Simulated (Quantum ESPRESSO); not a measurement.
# The (111) face of bcc Be (18-atom slab): surface electronic structure, part 4 of 4

Wanted: the bands by layer, the work function or ionisation potential, and valence spectra of the (111) face of bcc Be (18-atom slab).

Quantum ESPRESSO 7.5; DFT, PBEsol, plane waves, ultrasoft GBRV pseudopotentials, scalar-relativistic.

So far, work function, upper face (eV): step 5 (planar potential and vacuum level) 3.98.

This is not the structure that Be takes at ambient pressure and room temperature (hexagonal, No. 194); it is a model or a phase of other conditions.

**6. Bands by layer**

The bands are solved at chosen points on the fixed potential, and their plane-wave coefficients give each state's share by layer.

The input, bands.in:

```
&control
  calculation = 'bands'
  prefix = 'pes'
  outdir = './tmp'
  pseudo_dir = './pp'
  verbosity = 'high'
/
&system
  ibrav = 0
  nat = 18
  ntyp = 1
  ecutwfc = 40.0
  ecutrho = 200.0
  occupations = 'smearing'
  nbnd = 50
  smearing = 'fd'
  degauss = 0.00367
/
&electrons
  conv_thr = 1.8e-08
  mixing_beta = 0.3
  electron_maxstep = 120
  mixing_mode = 'local-TF'
  diago_full_acc = .true.
/
ATOMIC_SPECIES
Be 9.0122 be_pbesol_v1.4.uspp.F.UPF
CELL_PARAMETERS angstrom
 3.544361210 0.000000000 0.000000000
 1.772180600 3.069505410 0.000000000
 0.000000000 0.000000000 26.299323200
ATOMIC_POSITIONS crystal
Be 0.000000000 0.000000000 0.729842610
Be 0.333333330 0.333333330 0.702344370
Be 0.666666670 0.666666670 0.690892150
Be 0.000000000 0.000000000 0.652511790
Be 0.333333330 0.333333330 0.621153290
Be 0.666666670 0.666666670 0.596749110
Be 0.000000000 0.000000000 0.568774550
Be 0.333333330 0.333333330 0.541264730
Be 0.666666670 0.666666670 0.513754910
Be 0.000000000 0.000000000 0.486245090
Be 0.333333330 0.333333330 0.458735270
Be 0.666666670 0.666666670 0.431225450
Be 0.000000000 0.000000000 0.403250890
Be 0.333333330 0.333333330 0.378846710
Be 0.666666670 0.666666670 0.347488210
Be 0.000000000 0.000000000 0.309107850
Be 0.333333330 0.333333330 0.297655630
Be 0.666666670 0.666666670 0.270157390
K_POINTS crystal
38
 -0.33333333 0.33333333 0.00000000 1
 -0.37500000 0.31250000 0.00000000 1
 -0.41666667 0.29166667 0.00000000 1
 -0.45833333 0.27083333 0.00000000 1
 0.50000000 0.25000000 0.00000000 1
 0.45833333 0.22916667 0.00000000 1
 ! [... 30 more points ...]
 -0.37500000 0.25000000 0.00000000 1
 -0.35416667 0.29166667 0.00000000 1
```

Started as:

```console
OMP_NUM_THREADS=1 mpirun -n 8 pw.x -nk 8 -in bands.in > bands.out
```

The program printed:

```text
[banner, memory and clock lines left out]
Program PWSCF v.7.5 starts

          URL

     Atomic positions and unit cell read from directory:
     ./tmp/pes.save/

     Message from routine setup:
     using ibrav=0 with symmetry is DISCOURAGED, use correct ibrav instead

     G-vector sticks info

     bravais-lattice index     =            0
     lattice parameter (alat)  =       6.6979  a.u.
     unit-cell volume          =    1930.8456 (a.u.)^3
     number of atoms/cell      =           18
     number of atomic types    =            1
     number of electrons       =        72.00
     number of Kohn-Sham states=           50
     kinetic-energy cutoff     =      40.0000  Ry
     charge density cutoff     =     200.0000  Ry
     Exchange-correlation= SLA  PW   PSX  PSC
                           (   1   4  10   8   0   0   0)

     celldm(1)=   6.697872  celldm(2)=   0.000000  celldm(3)=   0.000000
     celldm(4)=   0.000000  celldm(5)=   0.000000  celldm(6)=   0.000000

     crystal axes: (cart. coord. in units of alat)
               a(1) = (   1.000000   0.000000   0.000000 )
               a(2) = (   0.500000   0.866025   0.000000 )
               a(3) = (   0.000000   0.000000   7.420046 )

     reciprocal axes: (cart. coord. in units 2 pi/alat)
               b(1) = (  1.000000 -0.577351  0.000000 )
               b(2) = (  0.000000  1.154701  0.000000 )
               b(3) = (  0.000000  0.000000  0.134770 )

     PseudoPot. # 1 for Be read from file:
     ./pp/be_pbesol_v1.4.uspp.F.UPF
     Pseudo is Ultrasoft, Zval =  4.0
     Generated by new atomic code, or converted to UPF format
     Using radial grid of  769 points,  6 beta functions with:
                l(1) =   0
                l(2) =   0
                l(3) =   0
                l(4) =   1
                l(5) =   1
                l(6) =   2
     Q(r) pseudized with 10 coefficients,  rinner =    1.000   1.000   1.000
                                                       1.000   1.000

     atomic species   valence    mass     pseudopotential
     Be                4.00     9.01220     Be( 1.00)

     12 Sym. Ops., with inversion, found ( 6 have fractional translation)

                                    s                        frac. trans.

      isym =  1     identity

 cryst.   s( 1) = (     1          0          0      )
                  (     0          1          0      )
                  (     0          0          1      )

 cart.    s( 1) = (  1.0000000  0.0000000  0.0000000 )
                  (  0.0000000  1.0000000  0.0000000 )
                  (  0.0000000  0.0000000  1.0000000 )

      isym =  2     180 deg rotation - cart. axis [1,0,0]

 cryst.   s( 2) = (     1          0          0      )    f =(  0.3333333 )
                  (     1         -1          0      )       (  0.3333333 )
                  (     0          0         -1      )       (  0.0000000 )

 cart.    s( 2) = (  1.0000000  0.0000000  0.0000000 )    f =(  0.5000000 )
                  (  0.0000000 -1.0000000  0.0000000 )       (  0.2886750 )
                  (  0.0000000  0.0000000 -1.0000000 )       (  0.0000000 )

      isym =  3     120 deg rotation - cryst. axis [0,0,1]

 cryst.   s( 3) = (    -1          1          0      )
                  (    -1          0          0      )
                  (     0          0          1      )

 cart.    s( 3) = ( -0.5000000 -0.8660258  0.0000000 )
                  (  0.8660250 -0.5000000  0.0000000 )
                  (  0.0000000  0.0000000  1.0000000 )

      isym =  4     120 deg rotation - cryst. axis [0,0,-1]

 cryst.   s( 4) = (     0         -1          0      )
                  (     1         -1          0      )
                  (     0          0          1      )

 cart.    s( 4) = ( -0.5000000  0.8660258  0.0000000 )
[...]
isym =  5     180 deg rotation - cryst. axis [0,1,0]

 cryst.   s( 5) = (     0         -1          0      )    f =(  0.3333333 )
                  (    -1          0          0      )       (  0.3333333 )
                  (     0          0         -1      )       (  0.0000000 )

 cart.    s( 5) = ( -0.5000000 -0.8660258  0.0000000 )    f =(  0.5000000 )
                  ( -0.8660250  0.5000000  0.0000000 )       (  0.2886750 )
                  (  0.0000000  0.0000000 -1.0000000 )       (  0.0000000 )

      isym =  6     180 deg rotation - cryst. axis [1,1,0]

 cryst.   s( 6) = (    -1          1          0      )    f =(  0.3333333 )
                  (     0          1          0      )       (  0.3333333 )
                  (     0          0         -1      )       (  0.0000000 )

 cart.    s( 6) = ( -0.5000000  0.8660258  0.0000000 )    f =(  0.5000000 )
[...]
isym =  7     inversion

 cryst.   s( 7) = (    -1          0          0      )    f =(  0.3333333 )
[...]
cart.    s( 7) = ( -1.0000000 -0.0000000  0.0000000 )    f =(  0.5000000 )
[...]
isym =  8     inv. 180 deg rotation - cart. axis [1,0,0]

 cryst.   s( 8) = (    -1          0          0      )
[...]
cart.    s( 8) = ( -1.0000000 -0.0000000  0.0000000 )
[...]
isym =  9     inv. 120 deg rotation - cryst. axis [0,0,1]

 cryst.   s( 9) = (     1         -1          0      )    f =(  0.3333333 )
[...]
k(   36) = (  -0.3958333   0.2083333   0.0000000), wk =   0.0526316
        k(   37) = (  -0.3750000   0.2500000   0.0000000), wk =   0.0526316
        k(   38) = (  -0.3541667   0.2916667   0.0000000), wk =   0.0526316

     Dense  grid:    91999 G-vectors     FFT dimensions: (  36,  36, 225)

     Smooth grid:    66171 G-vectors     FFT dimensions: (  27,  27, 216)

     Dynamical RAM for                 wfc:       6.29 MB

     Dynamical RAM for     wfc (w. buffer):       6.29 MB

     Dynamical RAM for           str. fact:       1.40 MB

     Dynamical RAM for           local pot:       0.00 MB

     Dynamical RAM for          nlocal pot:      31.72 MB

     Dynamical RAM for                qrad:       1.14 MB

     Dynamical RAM for          rho,v,vnew:      10.89 MB

     Dynamical RAM for           G-vectors:       5.77 MB

     Dynamical RAM for          h,s,v(r/c):       0.46 MB

     Dynamical RAM for          <psi|beta>:       0.19 MB

     Dynamical RAM for                 psi:      12.59 MB

     Dynamical RAM for                hpsi:      12.59 MB

     Dynamical RAM for                spsi:      12.59 MB

     Dynamical RAM for      wfcinit/wfcrot:      12.64 MB

     Dynamical RAM for           addusdens:      25.44 MB

     The potential is recalculated from file :
     ./tmp/pes.save/charge-density

     negative rho (up, down):  1.388E-04 0.000E+00
     Starting wfcs are   90 randomized atomic wfcs

     Band Structure Calculation
     Davidson diagonalization with overlap

     Computing kpt #:     1  of     5 on this pool

     Computing kpt #:     2  of     5 on this pool

     Computing kpt #:     3  of     5 on this pool

     Computing kpt #:     4  of     5 on this pool

     Computing kpt #:     5  of     5 on this pool

     ethr =  2.50E-11,  avg # of iterations = 61.7

     End of band structure calculation

          k =-0.3333 0.5774 0.0000 (  8241 PWs)   bands (ev):

   -97.0756 -97.0756 -97.0329 -97.0329 -96.9841 -96.9780 -96.9549 -96.9549
   -96.9433 -96.9433 -96.7669 -96.7669 -96.6282 -96.6282 -96.3517 -96.3517
   -95.6420 -95.6419  -5.2480  -5.2404  -5.2404  -4.4900  -4.4900  -4.4832
    -3.7055  -3.7055  -3.6169  -2.8661  -2.8661  -2.7572  -1.7915  -1.7915
    -1.7840  -0.0990  -0.0990   1.1912   1.4018   3.9174   3.9174   4.6823
     4.6823   5.1606   6.4134   6.4134   7.1688   8.4014   8.4014   8.4914
     8.8008   9.0329

          k =-0.3750 0.5774 0.0000 (  8239 PWs)   bands (ev):

   -97.0756 -97.0756 -97.0336 -97.0322 -96.9840 -96.9780 -96.9549 -96.9549
   -96.9433 -96.9433 -96.7669 -96.7669 -96.6282 -96.6282 -96.3517 -96.3516
   -95.6420 -95.6419  -5.6976  -5.0017  -4.9979  -4.9346  -4.2783  -4.2355
    -4.0886  -3.5294  -3.3922  -3.1998  -2.6821  -2.5368  -2.1192  -1.7100
[...]
8.6614   8.7769

          k =-0.4167 0.5774 0.0000 (  8251 PWs)   bands (ev):

[...]
8.3135   8.3258

          k =-0.4583 0.5774 0.0000 (  8249 PWs)   bands (ev):

[...]
7.9436   8.0001

          k = 0.5000 0.0000 0.0000 (  8237 PWs)   bands (ev):

[...]
7.5731   8.0602

          k = 0.4583 0.0000 0.0000 (  8221 PWs)   bands (ev):

[...]
7.3620   8.0393

          k = 0.4167-0.0000 0.0000 (  8215 PWs)   bands (ev):

[...]
7.2313   7.8268

          k = 0.3750 0.0000 0.0000 (  8239 PWs)   bands (ev):

[...]
7.2137   7.6041

          k = 0.3333 0.0000 0.0000 (  8249 PWs)   bands (ev):

[...]
7.0131   7.3899

          k = 0.2917-0.0000 0.0000 (  8237 PWs)   bands (ev):

[...]
k = 0.2500 0.0000 0.0000 (  8237 PWs)   bands (ev):

[...]
k = 0.2083 0.0000 0.0000 (  8259 PWs)   bands (ev):

[...]
k = 0.1667-0.0000 0.0000 (  8253 PWs)   bands (ev):

[...]
k = 0.1250 0.0000 0.0000 (  8257 PWs)   bands (ev):

[...]
k = 0.0833 0.0000 0.0000 (  8251 PWs)   bands (ev):

[...]
k = 0.0417-0.0000 0.0000 (  8275 PWs)   bands (ev):

[...]
k = 0.0000 0.0000 0.0000 (  8273 PWs)   bands (ev):

[...]
k = 0.0357-0.0206 0.0000 (  8283 PWs)   bands (ev):

[...]
k = 0.0714-0.0412 0.0000 (  8261 PWs)   bands (ev):

[...]
k = 0.1071-0.0619 0.0000 (  8275 PWs)   bands (ev):

[...]
k = 0.1429-0.0825 0.0000 (  8265 PWs)   bands (ev):

[...]
k = 0.1786-0.1031 0.0000 (  8256 PWs)   bands (ev):

[...]
k = 0.2143-0.1237 0.0000 (  8244 PWs)   bands (ev):

[...]
k = 0.3571-0.2062 0.0000 (  8246 PWs)   bands (ev):

[...]
k = 0.3929-0.2268 0.0000 (  8250 PWs)   bands (ev):

[...]
k = 0.4286-0.2474 0.0000 (  8252 PWs)   bands (ev):

[...]
k = 0.4643-0.2681 0.0000 (  8274 PWs)   bands (ev):

[...]
k = 0.5000-0.2887 0.0000 (  8266 PWs)   bands (ev):

[...]
k =-0.4792 0.3248 0.0000 (  8274 PWs)   bands (ev):

[...]
k =-0.4583 0.3608 0.0000 (  8256 PWs)   bands (ev):

[...]
k =-0.4375 0.3969 0.0000 (  8260 PWs)   bands (ev):

[...]
7.7563   8.7135

          k =-0.4167 0.4330 0.0000 (  8268 PWs)   bands (ev):

[...]
7.9750   8.8060

          k =-0.3958 0.4691 0.0000 (  8270 PWs)   bands (ev):

[...]
8.1193   8.9787

          k =-0.3750 0.5052 0.0000 (  8254 PWs)   bands (ev):

[...]
8.2920   9.0937

          k =-0.3542 0.5413 0.0000 (  8247 PWs)   bands (ev):

[...]
-96.9433 -96.9433 -96.7669 -96.7669 -96.6283 -96.6282 -96.3517 -96.3517
   -95.6420 -95.6420  -5.4638  -5.4585  -4.7751  -4.7065  -4.6989  -4.0493
    -3.8751  -3.8701  -3.2732  -3.0280  -2.9802  -2.4017  -2.0260  -1.8697
    -1.4532  -0.1826  -0.0367   1.2507   1.4020   3.8067   4.0445   4.5532
     4.7345   5.2477   6.2494   6.5159   7.2067   7.7131   8.1968   8.4185
     8.5720   8.9361

     XML data file, pseudopotentials, collected wavefunctions

                                        0.00s GPU  (     242 calls)
```

It took 50 s on 8 MPI ranks of Arm Neoverse V2, shared host.

A(k,E), total over k along the path and E. Zero: Fermi level.

Values in eV⁻¹, 12 rows by 16 columns, each cell a mean:
```
2.3 2.2 2.3 2.6 4.4 4.1 4.6 4.3 3.2 2.2 2.7 2.2 2.4 3.8 3.0 2.4
2.3 2.2 2.2 2.2 2.7 4.5 4.5 4.4 4.0 3.6 3.5 3.1 2.8 2.9 2.3 2.3
0.1 0.1 0.4 1.5 1.7 2.9 5.3 4.6 2.5 2.4 2.8 2.7 2.6 0.9 0.1 0.1
0.1 0.9 2.0 1.0 1.4 2.0 4.3 3.0 2.0 1.1 1.1 2.1 2.2 1.9 0.7 0.1
2.2 1.3 0.3 1.1 1.8 3.3 2.5 3.4 3.0 2.1 2.1 1.2 0.5 0.5 1.7 2.3
1.2 1.2 1.7 2.2 2.9 2.3 0.4 1.2 2.5 2.3 1.9 1.9 2.1 1.9 1.4 1.2
1.0 1.7 2.0 2.8 3.6 1.8 1.0 1.1 2.6 3.0 2.7 2.2 2.3 2.4 1.6 1.1
2.2 2.0 2.9 3.4 2.4 0.2 0.1 0.1 0.9 2.9 2.5 2.3 2.1 2.1 2.1 2.0
2.5 3.1 3.4 2.6 0.6 1.0 1.1 1.1 0.8 1.4 2.2 2.4 2.4 2.8 3.3 2.3
3.5 3.3 2.6 1.5 1.1 0.9 0.4 0.6 1.0 1.3 1.6 2.0 1.5 1.7 3.3 3.6
3.8 3.4 1.9 0.8 0.1 0.3 0.7 0.6 0.1 0.2 1.9 1.9 2.1 2.5 3.0 3.7
3.7 1.9 0.9 0.5 1.1 1.0 1.0 1.0 1.0 0.9 0.6 2.5 2.2 2.8 2.5 3.6
```
Columns: k along the path (Å⁻¹) from 0 to 2.80; rows upwards: E (eV) from -7.7 to 2.65.

A(k,E), top over k along the path and E. Zero: Fermi level.

Ten even steps from '0' (0.02 eV⁻¹) to '9' (1.94 eV⁻¹), each cell a mean:
```
322333234368586342233100133323
222100112254945312432345741222
876444442426482443244555224668
000222103345956334323221343110
000001232037683211233323200000
000011110233424311222211000000
000242102232132322001233542000
456400012232114332310000024764
420001113642223553243100000024
000001145300001223313455420000
333333553100000133343100123433
233334454422122235324566543232
001222511000000001344100223000
010136430000000001211333331210
313532222210000232222000012123
043453100022322100022221223531
745322200000000000122112222127
263410012100000022101230001562
843120000022222100002214555238
243101100000000000011131003651
321210011000000001100325552123
112111000111111110002130023210
```
Columns: k along the path (Å⁻¹) from 0 to 2.80; rows upwards: E (eV) from -7.7 to 2.65.

A(k,E), middle over k along the path and E. Zero: Fermi level.

Ten even steps from '_' (0.01 eV⁻¹) to '@' (2.16 eV⁻¹), each cell a mean:
```
::::::--------##--..--==..::==..++::::----..______..++--::--
..::......__::--##::--..::..::==..........::--====##--::::..
......____....::::@@..::..--..::::..............----........
______....______::::**..==..----==**++====++++====::________
____________......__--##::==**--::..::--::::::::..__________
____________________..++--**--..__....::::::....____________
________..______..__....**::....________....::::::..________
______________..____....++::..........______________________
__________....____::..--::++..::......::..__________________
______________..::..::==__..++..__....__....::::..__________
______....__......__++______::==..........________......____
__________....--::**....__....::==::..__....::::::....______
____....____--__==::__________::..==::....______....::..____
__::..__::--::----______________--..==::__............::::__
++------::....++::______________..--::--++--::..____....--++
__::::::--..++::______________________::::::====++::::==--__
::..--....**++____________________..--........::--++--....::
..--::::--==__......____________....::..__..::______--::::..
++::..::##__________..........________--..::....::::::--..++
..::--**__....________________________..--__..______::====__
..==**..______....________________....__..--__------..__--::
@@==..____________................______..::--____........%%
```
Columns: k along the path (Å⁻¹) from 0 to 2.80; rows upwards: E (eV) from -7.7 to 2.65.

Peaks of A(k,E) at the labelled points: for each region the eleven nearest the zero at most, each over 6 % of that point's highest, and the highest may be left out; weight and spread sum the levels within three half widths or 0.3 eV, so near peaks share levels. Peaks of the spectral function, the first 40 of 94 rows:

```csv
point,weight on,E (eV),A (1/eV),weight near the peak,rms spread of levels (eV)
K,total,-6.9,19.2,3,0.003
K,total,-6.12,14.39,3,0.042
K,total,-5.28,13.97,3,0.051
K,total,-5.18,8.852,3,0.051
K,total,-4.2,19.06,3,0.004
K,total,-2.52,12.46,2,0
K,total,-1.22,6.744,2,0.105
K,total,-1.02,6.576,2,0.105
K,total,1.5,12.7,2,0
K,total,2.26,12.43,2,0
K,top,-6.9,3.092,0.483,0.003
K,top,-6.12,4.498,0.941,0.042
K,top,-5.28,4.069,0.897,0.052
K,top,-5.18,2.726,0.897,0.052
K,top,-4.2,2.93,0.459,0.003
K,top,-2.52,4.054,0.651,0
K,top,-1.22,2.797,0.837,0.105
K,top,-1.02,2.765,0.837,0.105
K,top,1.5,4.882,0.77,0
K,top,2.26,3.16,0.509,0
K,middle,-7.66,9.223,1.464,0.004
K,middle,-6.9,1.513,0.229,0.003
K,middle,-6.12,2.924,0.639,0.043
K,middle,-6.04,2.225,0.639,0.043
K,middle,-5.28,1.76,0.32,0.042
K,middle,-4.2,5.17,0.815,0.004
K,middle,-2.52,1.204,0.193,0
K,middle,1.5,1.02,0.159,0
K,middle,2.26,2.625,0.422,0
Γ,total,-2.94,6.282,1,0
Γ,total,-1.16,6.634,1,0
Γ,total,-0.66,15.8,4,0.045
Γ,total,-0.58,15.88,4,0.045
Γ,total,0.14,13.52,4,0.098
Γ,total,0.32,13.68,4,0.098
Γ,total,0.62,7.125,3,0.141
Γ,total,1.08,14.39,4,0.069
Γ,total,1.2,14.17,4,0.069
Γ,total,2.1,18.78,5,0.085
Γ,total,2.28,8.133,5,0.085
```

States with weight above 0.08 nearest the zero at K of the zone, within the window kept, -7.9 to 2.7 eV (levels that the program groups as degenerate share a row):

```csv
E (eV),"weight, total","weight, top","weight, middle"
-6.03,1.00,0.31,0.24
-5.28,2.00,0.58,0.26
-5.17,1.00,0.32,0.06
-4.20,2.00,0.32,0.53
-4.20,1.00,0.14,0.28
-2.51,2.00,0.65,0.19
-1.22,1.00,0.41,0.04
-1.01,1.00,0.42,0.03
1.50,2.00,0.77,0.16
2.27,2.00,0.51,0.42
```

States with weight above 0.08 nearest the zero at Γ of the zone, within the window kept, -7.9 to 2.7 eV (levels that the program groups as degenerate share a row):

```csv
E (eV),"weight, total","weight, top","weight, middle"
-1.16,1.00,0.28,0.11
-0.66,2.00,0.09,0.83
-0.57,2.00,0.07,0.89
0.13,2.00,0.36,0.14
0.33,2.00,0.38,0.10
0.62,1.00,0.32,0.14
1.07,2.00,0.61,0.36
1.21,2.00,0.69,0.34
2.05,2.00,0.61,0.25
2.12,2.00,0.64,0.12
```

States with weight above 0.08 nearest the zero at M of the zone, within the window kept, -7.9 to 2.7 eV (levels that the program groups as degenerate share a row):

```csv
E (eV),"weight, total","weight, top","weight, middle"
-1.84,1.00,0.31,0.12
-1.70,1.00,0.31,0.11
-0.52,1.00,0.27,0.17
-0.15,1.00,0.19,0.21
0.43,1.00,0.33,0.19
0.82,1.00,0.22,0.15
0.91,1.00,0.04,0.51
1.60,1.00,0.28,0.06
1.69,1.00,0.37,0.02
1.97,1.00,0.21,0.26
```

**7. Outcome**

```
work function          : 3.98 eV
states held at the top : -1.01 eV at K (42 % on each face); -1.22 eV at K (42 % on each face); 1.69 eV at M (37 % on each face)
```

What this shows: The Fermi level of the (111) face of bcc Be (18-atom slab) lies 3.98 eV below the vacuum. 3 levels of weight over 0.3 between −3.0 and 2.7 eV at the labelled points keep to the outer layers (over 36 % in the top region, under 6 % in the middle), as surface states do; of these the nearest to the zero is at -1.01 eV (K). The structure comes from a computed Materials Project entry, not from a measurement. The slab's own atoms span 12.1 Å, so bulk bands appear as a few quantum-well levels, and states of the two faces can mix.

[Logs are printed without paths, hosts, clocks, repeated set-up lines and the standing remarks that a program may print on its own settings, such as how far it seeks lower states.]

[Hosts, paths, dates, database ids (printed as entryN), source tags and the programs' standing remarks are cut or masked in the printed files.]

[Maps of the electrostatic potential energy from the unnamed code leave out the sawtooth potential of an applied field or a dipole correction, so their vacuum need not be flat; work functions include it.]
